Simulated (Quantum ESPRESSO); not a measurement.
# Angle-resolved view of monolayer GeS, part 4 of 7

How far below the vacuum do the levels of monolayer GeS lie, and where along the normal do they sit?

Quantum ESPRESSO 7.5; DFT, PBEsol, plane waves, ultrasoft GBRV pseudopotentials, scalar-relativistic (the session's first sound run).

So far: Set-up; Projected DOS and spectra; Relaxation; Self-consistent run; Planar potential and vacuum level.

## Step 6: Projected DOS and spectra

projwfc.x splits the states by atom and shell, which the spectra need, since each shell has its own cross section.

Contents of projwfc.in:

```
&projwfc
  prefix = 'pes'
  outdir = './tmp'
  filpdos = 'pes'
  ngauss = 0
  degauss = 0.00882
  DeltaE = 0.05
  Emin = -30.93
  Emax = 11.07
/
```

Command:

```bash
> OMP_NUM_THREADS=1 mpirun -n 4 projwfc.x -in projwfc.in > projwfc.out
```

What it wrote:

```text
[banner, memory and clock lines left out]
Program PROJWFC v.7.5 starts

          URL

     ./tmp/pes.save/

     IMPORTANT: XC functional enforced from input :
     Exchange-correlation= PBESOL
                           (   1   4  10   8   0   0   0)
     Any further DFT definition will be discarded
     Please, verify this is what you really want

     negative rho (up, down):  6.427E-05 0.000E+00

     Gaussian broadening (read from input): ngauss,degauss=   0    0.008820

     Calling projwave ....
     one sub-group per band group will be used

     linear algebra parallelized on   4 procs

  Problem Sizes
  natomwfc =           26
  nx       =           13
  nbnd     =           28
  nkstot   =           20
  npwx     =         2022
  nkb      =           72

     Atomic states used for projection
     (read from pseudopotential files):

     state #   1: atom   1 (Ge ), wfc  1 (l=2 m= 1)
     state #   2: atom   1 (Ge ), wfc  1 (l=2 m= 2)
     state #   3: atom   1 (Ge ), wfc  1 (l=2 m= 3)
     state #   4: atom   1 (Ge ), wfc  1 (l=2 m= 4)
     state #   5: atom   1 (Ge ), wfc  1 (l=2 m= 5)
     state #   6: atom   1 (Ge ), wfc  2 (l=0 m= 1)
     state #   7: atom   1 (Ge ), wfc  3 (l=1 m= 1)
     state #   8: atom   1 (Ge ), wfc  3 (l=1 m= 2)
     state #   9: atom   1 (Ge ), wfc  3 (l=1 m= 3)
     state #  10: atom   2 (S  ), wfc  1 (l=0 m= 1)
     state #  11: atom   2 (S  ), wfc  2 (l=1 m= 1)
     state #  12: atom   2 (S  ), wfc  2 (l=1 m= 2)
     state #  13: atom   2 (S  ), wfc  2 (l=1 m= 3)
     state #  14: atom   3 (S  ), wfc  1 (l=0 m= 1)
     state #  15: atom   3 (S  ), wfc  2 (l=1 m= 1)
     state #  16: atom   3 (S  ), wfc  2 (l=1 m= 2)
     state #  17: atom   3 (S  ), wfc  2 (l=1 m= 3)
     state #  18: atom   4 (Ge ), wfc  1 (l=2 m= 1)
     state #  19: atom   4 (Ge ), wfc  1 (l=2 m= 2)
     state #  20: atom   4 (Ge ), wfc  1 (l=2 m= 3)
     state #  21: atom   4 (Ge ), wfc  1 (l=2 m= 4)
     state #  22: atom   4 (Ge ), wfc  1 (l=2 m= 5)
     state #  23: atom   4 (Ge ), wfc  2 (l=0 m= 1)
     state #  24: atom   4 (Ge ), wfc  3 (l=1 m= 1)
     state #  25: atom   4 (Ge ), wfc  3 (l=1 m= 2)
     state #  26: atom   4 (Ge ), wfc  3 (l=1 m= 3)

 k =   0.0000000000  0.0000000000  0.0000000000
==== e(   1) =   -25.53139 eV ====
     psi = 0.245*[#   4]+0.245*[#  21]+0.157*[#   1]+0.157*[#  18]+0.098*[#   3]
          +0.098*[#  20]
    |psi|^2 = 1.000
==== e(   2) =   -25.52357 eV ====
     psi = 0.446*[#   5]+0.446*[#  22]+0.054*[#   2]+0.054*[#  19]
    |psi|^2 = 1.000
==== e(   3) =   -25.52283 eV ====
     psi = 0.329*[#   4]+0.329*[#  21]+0.101*[#   1]+0.101*[#  18]+0.070*[#   3]
          +0.070*[#  20]
    |psi|^2 = 1.000
==== e(   4) =   -25.51966 eV ====
     psi = 0.427*[#   5]+0.427*[#  22]+0.073*[#   2]+0.073*[#  19]
    |psi|^2 = 1.000
==== e(   5) =   -25.49813 eV ====
     psi = 0.264*[#   1]+0.264*[#  18]+0.225*[#   4]+0.225*[#  21]+0.010*[#   3]
          +0.010*[#  20]
    |psi|^2 = 1.000
==== e(   6) =   -25.48741 eV ====
     psi = 0.334*[#   1]+0.334*[#  18]+0.147*[#   4]+0.147*[#  21]+0.018*[#   3]
          +0.018*[#  20]
    |psi|^2 = 1.000
==== e(   7) =   -25.47995 eV ====
     psi = 0.427*[#   2]+0.427*[#  19]+0.073*[#   5]+0.073*[#  22]
    |psi|^2 = 1.000
==== e(   8) =   -25.47417 eV ====
     psi = 0.446*[#   2]+0.446*[#  19]+0.054*[#   5]+0.054*[#  22]
    |psi|^2 = 1.000
==== e(   9) =   -25.46964 eV ====
     psi = 0.392*[#   3]+0.392*[#  20]+0.078*[#   1]+0.078*[#  18]+0.030*[#   4]
          +0.030*[#  21]
    |psi|^2 = 1.000
==== e(  10) =   -25.46234 eV ====
     psi = 0.411*[#   3]+0.411*[#  20]+0.064*[#   1]+0.064*[#  18]+0.024*[#   4]
          +0.024*[#  21]
    |psi|^2 = 1.000
==== e(  11) =   -15.63430 eV ====
     psi = 0.309*[#  10]+0.309*[#  14]+0.141*[#   6]+0.141*[#  23]+0.038*[#   7]
          +0.038*[#  24]+0.007*[#  11]+0.007*[#  15]+0.004*[#   9]+0.004*[#  26]
          +0.001*[#  13]+0.001*[#  17]
    |psi|^2 = 0.999
==== e(  12) =   -13.75532 eV ====
     psi = 0.407*[#  10]+0.407*[#  14]+0.040*[#   6]+0.040*[#  23]+0.027*[#   7]
          +0.027*[#  24]+0.019*[#   9]+0.019*[#  26]+0.003*[#  11]+0.003*[#  15]
          +0.002*[#  13]+0.002*[#  17]
    |psi|^2 = 0.998
==== e(  13) =    -8.92545 eV ====
     psi = 0.330*[#   6]+0.330*[#  23]+0.071*[#  11]+0.071*[#  15]+0.053*[#  13]
          +0.053*[#  17]+0.043*[#  10]+0.043*[#  14]
    |psi|^2 = 0.995
==== e(  14) =    -6.29411 eV ====
     psi = 0.176*[#  11]+0.176*[#  15]+0.146*[#   6]+0.146*[#  23]+0.135*[#  10]
          +0.135*[#  14]+0.024*[#   7]+0.024*[#  24]+0.014*[#   9]+0.014*[#  26]
          +0.003*[#  13]+0.003*[#  17]
    |psi|^2 = 0.995
==== e(  15) =    -5.61280 eV ====
     psi = 0.157*[#   6]+0.157*[#  23]+0.124*[#   7]+0.124*[#  24]+0.115*[#  11]
          +0.115*[#  15]+0.075*[#  13]+0.075*[#  17]+0.014*[#  10]+0.014*[#  14]
          +0.009*[#   9]+0.009*[#  26]
    |psi|^2 = 0.988
==== e(  16) =    -5.10803 eV ====
     psi = 0.281*[#  13]+0.281*[#  17]+0.132*[#   9]+0.132*[#  26]+0.049*[#  11]
          +0.049*[#  15]+0.019*[#   7]+0.019*[#  24]+0.013*[#   6]+0.013*[#  23]

    |psi|^2 = 0.991
[...]
psi = 0.361*[#  12]+0.361*[#  16]+0.135*[#   8]+0.135*[#  25]
[...]
psi = 0.320*[#  13]+0.320*[#  17]+0.090*[#   9]+0.090*[#  26]+0.044*[#   6]
          +0.044*[#  23]+0.021*[#  11]+0.021*[#  15]+0.020*[#   7]+0.020*[#  24]

[...]
psi = 0.415*[#  12]+0.415*[#  16]+0.081*[#   8]+0.081*[#  25]
[...]
psi = 0.352*[#  11]+0.352*[#  15]+0.079*[#   6]+0.079*[#  23]+0.043*[#   7]
          +0.043*[#  24]+0.014*[#   9]+0.014*[#  26]+0.004*[#  10]+0.004*[#  14]
          +0.003*[#  13]+0.003*[#  17]
[...]
psi = 0.392*[#   7]+0.392*[#  24]+0.028*[#  10]+0.028*[#  14]+0.018*[#   9]
          +0.018*[#  26]+0.018*[#  11]+0.018*[#  15]+0.013*[#   6]+0.013*[#  23]
          +0.008*[#  13]+0.008*[#  17]
[...]
psi = 0.179*[#   9]+0.179*[#  26]+0.082*[#  13]+0.082*[#  17]+0.012*[#   6]
          +0.012*[#  23]+0.008*[#  10]+0.008*[#  14]+0.002*[#   7]+0.002*[#  24]

[...]
+0.017*[#  14]+0.008*[#   7]+0.008*[#  24]+0.008*[#   6]+0.008*[#  23]

[...]
+0.011*[#  26]+0.003*[#  10]+0.003*[#  14]
[...]
psi = 0.398*[#   8]+0.398*[#  25]+0.082*[#  12]+0.082*[#  16]
[...]
psi = 0.001*[#   7]+0.001*[#  24]+0.001*[#   9]+0.001*[#  26]
[...]
+0.006*[#  14]+0.003*[#   9]+0.003*[#  26]
[...]
psi = 0.353*[#   8]+0.353*[#  25]+0.136*[#  12]+0.136*[#  16]
[...]
psi = 0.413*[#  12]+0.413*[#  16]+0.081*[#   8]+0.081*[#  25]
[...]
psi = 0.390*[#   8]+0.390*[#  25]+0.080*[#  12]+0.080*[#  16]
[...]
psi = 0.390*[#   8]+0.390*[#  25]+0.080*[#  12]+0.080*[#  16]
[...]
k =   0.1250000000  0.0000000000  0.0000000000
[...]
+0.077*[#  20]+0.003*[#   5]+0.003*[#  22]
[...]
psi = 0.447*[#   2]+0.447*[#  19]+0.052*[#   5]+0.052*[#  22]
[...]
+0.004*[#  12]+0.004*[#  16]+0.003*[#   9]+0.003*[#  26]
[...]
+0.002*[#  11]+0.002*[#  15]+0.002*[#  13]+0.002*[#  17]
[...]
+0.006*[#   6]+0.006*[#  23]+0.001*[#   7]+0.001*[#  24]
[...]
+0.002*[#  11]+0.002*[#  15]+0.002*[#   7]+0.002*[#  24]
[...]
+0.004*[#  10]+0.004*[#  14]+0.002*[#   7]+0.002*[#  24]
[...]
psi = 0.002*[#   7]+0.002*[#   8]+0.002*[#  24]+0.002*[#  25]
[...]
k =   0.1250000000  0.1413507475  0.0000000000
[...]
+0.010*[#  20]+0.002*[#   2]+0.002*[#  19]
[...]
+0.018*[#  20]+0.002*[#   2]+0.002*[#  19]
[...]
+0.003*[#  18]+0.001*[#   3]+0.001*[#  20]
[...]
+0.032*[#  21]+0.002*[#   2]+0.002*[#  19]
[...]
+0.027*[#  21]+0.002*[#   2]+0.002*[#  19]
[...]
+0.003*[#  13]+0.003*[#  17]+0.001*[#  11]+0.001*[#  15]
[...]
+0.004*[#   7]+0.004*[#  24]+0.002*[#   9]+0.002*[#  26]
[...]
+0.015*[#   9]+0.015*[#  26]+0.013*[#   7]+0.013*[#  24]
[...]
+0.005*[#   7]+0.005*[#  24]+0.001*[#   6]+0.001*[#  23]
[...]
+0.009*[#   7]+0.009*[#  24]+0.007*[#  13]+0.007*[#  17]
[...]
+0.015*[#  10]+0.015*[#  14]+0.003*[#   7]+0.003*[#  24]
[...]
+0.002*[#   6]+0.002*[#  23]+0.002*[#  10]+0.002*[#  14]
[...]
+0.004*[#   8]+0.004*[#  25]+0.004*[#  13]+0.004*[#  17]
[...]
+0.002*[#   8]+0.002*[#  24]+0.002*[#  25]
[...]
k =   0.1250000000  0.2827014951  0.0000000000
[...]
+0.013*[#  20]+0.005*[#   2]+0.005*[#  19]
[...]
+0.018*[#  20]+0.005*[#   2]+0.005*[#  19]
[...]
+0.008*[#  18]+0.002*[#   3]+0.002*[#  20]
[...]
+0.009*[#  18]+0.002*[#   3]+0.002*[#  20]
[...]
+0.030*[#  21]+0.005*[#   2]+0.005*[#  19]
[...]
+0.005*[#   8]+0.005*[#  25]+0.001*[#  11]+0.001*[#  15]
[...]
+0.015*[#  10]+0.015*[#  14]+0.012*[#   9]+0.012*[#  26]
[...]
+0.012*[#  13]+0.012*[#  17]+0.009*[#   7]+0.009*[#  24]
[...]
psi = 0.006*[#  11]+0.006*[#  15]+0.004*[#   7]+0.004*[#  24]
[...]
k =   0.1250000000 -0.4240522426  0.0000000000
[...]
k =   0.2500000000  0.0000000000  0.0000000000
[...]
k =   0.2500000000  0.1413507475  0.0000000000
[...]
k =   0.2500000000  0.2827014951  0.0000000000
[...]
psi = 0.003*[#  11]+0.003*[#  15]+0.002*[#   7]+0.002*[#  24]
[...]
k =   0.2500000000 -0.4240522426  0.0000000000
[...]
k =   0.3750000000  0.0000000000  0.0000000000
[...]
psi = 0.002*[#  11]+0.002*[#  15]+0.001*[#   8]+0.001*[#  25]
[...]
k =   0.3750000000  0.1413507475  0.0000000000
[...]
+0.001*[#  11]+0.001*[#  15]
[...]
k =   0.3750000000  0.2827014951  0.0000000000
[...]
+0.001*[#   6]+0.001*[#  23]
[...]
k =   0.3750000000 -0.4240522426  0.0000000000
[...]
+0.003*[#  16]
[...]
+0.003*[#  16]
[...]
+0.002*[#  14]
[...]
+0.002*[#  14]
[...]
+0.004*[#  14]
[...]
+0.004*[#  14]
[...]
+0.008*[#   6]+0.008*[#  23]
[...]
+0.008*[#   6]+0.008*[#  23]
[...]
k =  -0.5000000000  0.0000000000  0.0000000000
[...]
+0.009*[#  20]+0.009*[#   2]+0.009*[#  19]
[...]
+0.009*[#  20]+0.009*[#   2]+0.009*[#  19]
[...]
+0.011*[#  18]+0.003*[#   3]+0.003*[#  20]
[...]
+0.011*[#  18]+0.003*[#   3]+0.003*[#  20]
[...]
+0.052*[#  21]+0.001*[#   5]+0.001*[#  22]
[...]
+0.052*[#  21]+0.001*[#   5]+0.001*[#  22]
[...]
+0.004*[#  11]+0.004*[#  15]
[...]
+0.004*[#  11]+0.004*[#  15]
[...]
+0.014*[#   9]+0.014*[#  26]+0.005*[#  10]+0.005*[#  14]
[...]
+0.014*[#   9]+0.014*[#  26]+0.005*[#  10]+0.005*[#  14]
[...]
+0.008*[#   7]+0.008*[#  24]+0.007*[#   8]+0.007*[#  25]
[...]
+0.008*[#   7]+0.008*[#  24]+0.007*[#   8]+0.007*[#  25]
[...]
+0.007*[#  17]
[...]
+0.018*[#   8]+0.018*[#  25]+0.008*[#  10]+0.008*[#  14]+0.007*[#  13]
          +0.007*[#  17]
[...]
+0.057*[#  16]+0.039*[#  13]+0.039*[#  17]+0.014*[#   6]+0.014*[#  23]
          +0.005*[#   7]+0.005*[#  24]+0.003*[#   9]+0.003*[#  26]
[...]
psi = 0.287*[#   8]+0.287*[#  25]+0.067*[#  10]+0.067*[#  14]+0.057*[#  12]
          +0.057*[#  16]+0.039*[#  13]+0.039*[#  17]+0.014*[#   6]+0.014*[#  23]
          +0.005*[#   7]+0.005*[#  24]+0.003*[#   9]+0.003*[#  26]
    |psi|^2 = 0.946
==== e(  23) =     1.21704 eV ====
     psi = 0.314*[#   9]+0.314*[#  26]+0.077*[#  12]+0.077*[#  16]+0.029*[#  13]
          +0.029*[#  17]+0.013*[#   6]+0.013*[#  23]+0.010*[#   7]+0.010*[#  24]
          +0.003*[#   8]+0.003*[#  25]
    |psi|^2 = 0.896
==== e(  24) =     1.21704 eV ====
     psi = 0.314*[#   9]+0.314*[#  26]+0.077*[#  12]+0.077*[#  16]+0.029*[#  13]
          +0.029*[#  17]+0.013*[#   6]+0.013*[#  23]+0.010*[#   7]+0.010*[#  24]
          +0.003*[#   8]+0.003*[#  25]
    |psi|^2 = 0.896
==== e(  25) =     2.47953 eV ====
     psi = 0.274*[#   7]+0.274*[#  24]+0.113*[#  11]+0.113*[#  15]+0.023*[#   9]
          +0.023*[#  26]+0.012*[#   6]+0.012*[#  23]+0.012*[#   8]+0.012*[#  25]
          +0.011*[#  13]+0.011*[#  17]+0.007*[#  10]+0.007*[#  14]
    |psi|^2 = 0.908
==== e(  26) =     2.47953 eV ====
     psi = 0.274*[#   7]+0.274*[#  24]+0.113*[#  11]+0.113*[#  15]+0.023*[#   9]
          +0.023*[#  26]+0.012*[#   6]+0.012*[#  23]+0.012*[#   8]+0.012*[#  25]
          +0.011*[#  13]+0.011*[#  17]+0.007*[#  10]+0.007*[#  14]
    |psi|^2 = 0.908
==== e(  27) =     5.57661 eV ====
     psi = 0.007*[#   8]+0.007*[#  25]+0.002*[#   6]+0.002*[#  23]+0.002*[#   7]
          +0.002*[#  24]+0.002*[#  11]+0.002*[#  15]
    |psi|^2 = 0.032
==== e(  28) =     5.57662 eV ====
     psi = 0.007*[#   8]+0.007*[#  25]+0.002*[#   6]+0.002*[#  23]+0.002*[#   7]
          +0.002*[#  24]+0.002*[#  11]+0.002*[#  15]
    |psi|^2 = 0.032

 k =  -0.5000000000  0.1413507475  0.0000000000
==== e(   1) =   -25.53172 eV ====
     psi = 0.436*[#   5]+0.436*[#  22]+0.039*[#   2]+0.039*[#  19]+0.011*[#   1]
          +0.011*[#  18]+0.010*[#   3]+0.010*[#  20]+0.004*[#   4]+0.004*[#  21]

    |psi|^2 = 1.000
==== e(   2) =   -25.53172 eV ====
     psi = 0.436*[#   5]+0.436*[#  22]+0.039*[#   2]+0.03
```

The job ended after 1.5 s (4 MPI ranks of Intel Xeon Platinum 8375C at 2.90GHz (Ice Lake), shared host).

This step gave:

```
gap from the DOS mesh                          : 1.49 eV
share of occupied states in no projected shell : 0.0039 of the occupied states in the window
```

The DOS has structure finer than the step of the table below, so its rows give means over 2 eV, whole bins alone (the curve runs from -24.5 to 5.19 eV). Peaks (eV: height): total -24.1: 83.0; S 3p -3.8: 2.66, -2.6: 3.56, -2.1: 2.57, -0.5: 2.01; Ge 4p 2.8: 2.76, 3.6: 2.97, 4.2: 2.41, 4.8: 2.53; Ge 4s -8.0: 2.52, -6.9: 0.783, -1.0: 0.881, -0.5: 0.712; S 3s -13.7: 1.06, -13.2: 1.32, -12.4: 3.62.

Table of DOS by E, zero at the valence-band maximum; means over each step; values in states/eV/cell:

```csv
E (eV),total,S 3p,Ge 4p,Ge 4s,S 3s,Ge 3d
-16,0,0,0,0,0,0
-14,0.764,0.0236,0.126,0.134,0.480,4.8e-4
-12,1.24,0.0153,0.181,0.0711,0.964,0.00223
-10,0,0,0,0,0,0
-8,1.54,0.486,0.0525,0.878,0.114,3.8e-4
-6,0.475,0.154,0.0299,0.196,0.0925,1.5e-4
-4,2.35,1.45,0.709,0.120,0.0403,0.00120
-2,2.45,1.66,0.541,0.193,0.0291,0.00105
0,1.19,0.632,0.290,0.239,0.0151,2.5e-4
2,1.76,0.281,1.17,0.0522,0.134,1.6e-4
4,3.37,0.779,1.94,0.0640,0.0820,2.9e-4
```

Sums over each group's atoms; a table of it gives point samples, which can step over narrow peaks. The DOS of the group by E, zero at the valence-band maximum; 7 of 10 lines; values in states/eV:

```csv
E (eV),layer 1: S 3p,layer 2: S 3p,layer 1: Ge 4p,layer 2: Ge 4p,layer 1: Ge 4s,layer 2: Ge 4s,layer 1: S 3s
-24,0.00596,0.00596,9.8e-4,9.8e-4,7.2e-5,7.2e-5,0.00442
-22,0,0,0,0,0,0,0
-20,0,0,0,0,0,0,0
-18,0,0,0,0,0,0,0
-16,0,0,0,0,0,0,0
-14,0.0140,0.0140,0.0679,0.0679,0.114,0.114,0.301
-12,5.7e-4,5.7e-4,0.0192,0.0192,0.00212,0.00212,0.102
-10,0,0,0,0,0,0,0
-8,0.600,0.600,0.0551,0.0551,1.13,1.13,0.0952
-6,0.0869,0.0869,0.0124,0.0124,0.121,0.121,0.0618
-4,0.611,0.611,0.313,0.313,0.0757,0.0757,0.0162
-2,0.961,0.961,0.163,0.163,0.0132,0.0132,0.0148
0,0.151,0.151,0.0264,0.0264,0.0441,0.0441,0.00217
2,0.138,0.138,0.749,0.749,0.0309,0.0309,0.0930
4,0.340,0.340,0.849,0.849,0.0233,0.0233,0.0380
```

Simulated valence spectra by photon energy, shown to 13 eV, since a deeper line would dwarf them at some energies; the 100 % can be that line's tail at the edge; this run's widths, added to any smearing of the DOS itself: Gaussian 0.2 eV, Lorentzian 0.2 eV plus 0.05 an eV of depth. Table of intensity by binding energy, zero at the valence-band maximum; values in % of the maximum within 13 eV:

```csv
binding energy (eV),21.2 eV,150 eV,600 eV,1486.7 eV,5950 eV
-1,2.33,4.98,4.84,2.97,1.83
0,20.8,24.7,25.0,18.9,15.1
1,71.5,73.9,81.9,68.1,58.4
2,74.1,76.7,68.6,43.2,20.8
3,73.6,72.8,69.3,46.4,24.2
4,70.1,69.0,69.1,49.3,29.7
5,24.6,29.7,31.7,24.4,18.1
6,9.94,22.5,27.2,24.9,25.9
7,15.3,35.3,44.8,44.1,50.4
8,26.5,56.8,74.7,77.6,96.0
9,3.71,14.7,16.7,13.7,13.9
10,1.28,12.2,13.2,9.23,7.20
11,0.717,16.0,18.4,14.1,10.9
12,-,43.6,60.8,58.5,50.9
```

Maxima picked by a test of local sharpness, so broad peaks and shoulders can be missing; peaks within 0.45 eV of a curve's cut are left out. Valence peaks, by row:

```csv
photon energy (eV),binding energy (eV),height (% of the maximum within 13 eV),main shell,its share (%)
21.2,7.886,27.7,S 3p,92.1
21.2,3.636,92.98,S 3p,76.6
21.2,2.536,100,S 3p,82.9
21.2,0.9856,71.89,S 3p,73.17
21.2,0.5356,70.8,S 3p,75.63
150,12.54,68.88,S 3s,73.56
150,7.886,59.06,S 3p,45.75
150,3.636,89.81,S 3p,83.95
150,2.536,100,S 3p,87.75
150,0.9856,74.32,S 3p,74.91
150,0.4856,74.19,S 3p,76.74
600,12.54,100,S 3s,77.59
600,7.886,77.81,Ge 4s,52.46
600,3.686,87.79,S 3p,66.29
600,2.536,91.84,S 3p,73.94
600,0.9856,82.38,S 3p,52.3
600,0.5356,80.12,S 3p,54.74
1487,12.49,100,S 3s,83.21
1487,7.886,80.97,Ge 4s,70.04
1487,3.686,60.78,S 3p,49.43
1487,2.536,59.46,S 3p,58.96
1487,0.9856,68.55,Ge 4s,38.08
1487,0.5356,65.25,Ge 4s,36.75
5950,12.54,89.15,S 3s,84.28
5950,7.886,100,Ge 4s,87.12
5950,3.786,34.06,Ge 4p,36.08
5950,2.586,29.41,Ge 4p,33.48
5950,0.9856,58.92,Ge 4s,68.05
5950,0.5356,54.83,Ge 4s,67.19
```

The intensity has structure finer than the step of the table below, so its rows give means over 2 eV, whole bins alone (the curve runs from -24.5 to 1.39 eV). Peaks (eV: height): Ge K-beta valence -12.8: 28.1, -3.2: 100.0; Ge K-beta valence, E along x -12.7: 30.7, -3.4: 105; Ge K-beta valence, E along y -12.9: 27.6, -3.2: 99.1; Ge K-beta valence, E along z -12.8: 26.2, -1.0: 118; Ge L3-N1 -7.8: 99.9, -0.9: 49.4.

Shapes are the site's partial DOS without matrix elements, which overweights lines from ligand s bands. The intensity by emission energy less the core level's binding energy, zero at the valence-band maximum; means over each step; 7 of 10 lines; values in % of the unpolarised maximum:

```csv
emission energy less the core level's binding energy (eV),Ge K-beta valence,"Ge K-beta valence, E along x","Ge K-beta valence, E along y","Ge K-beta valence, E along z",Ge L3-N1,S K-beta,"S K-beta, E along x"
-22,1.28,1.28,1.28,1.28,0.512,0.224,0.223
-20,1.85,1.85,1.85,1.84,0.753,0.267,0.266
-18,3.10,3.11,3.10,3.09,1.29,0.365,0.362
-16,7.02,6.97,6.99,7.11,3.39,0.602,0.583
-14,20.2,20.7,20.2,19.7,13.8,1.66,1.55
-12,23.1,25.6,22.2,21.5,12.3,2.03,1.98
-10,12.2,13.1,12.2,11.1,15.8,3.95,4.25
-8,16.6,17.6,18.0,14.2,79.0,21.9,23.7
-6,34.4,38.0,37.6,27.6,39.0,20.2,21.1
-4,86.4,93.1,88.1,77.9,19.8,71.1,70.6
-2,91.5,76.5,92.4,106,28.0,87.4,87.4
0,53.2,26.9,52.3,80.5,28.3,37.4,28.7
```

(Part 4 of 7 ends here.)

[Logs are printed without paths, hosts, clocks, repeated set-up lines and the standing remarks that a program may print on its own settings, such as how far it seeks lower states.]

[Hosts, paths, dates, database ids (printed as entryN), source tags and the programs' standing remarks are cut or masked in the printed files.]

[Maps of the electrostatic potential energy from the unnamed code leave out the sawtooth potential of an applied field or a dipole correction, so their vacuum need not be flat; work functions include it.]
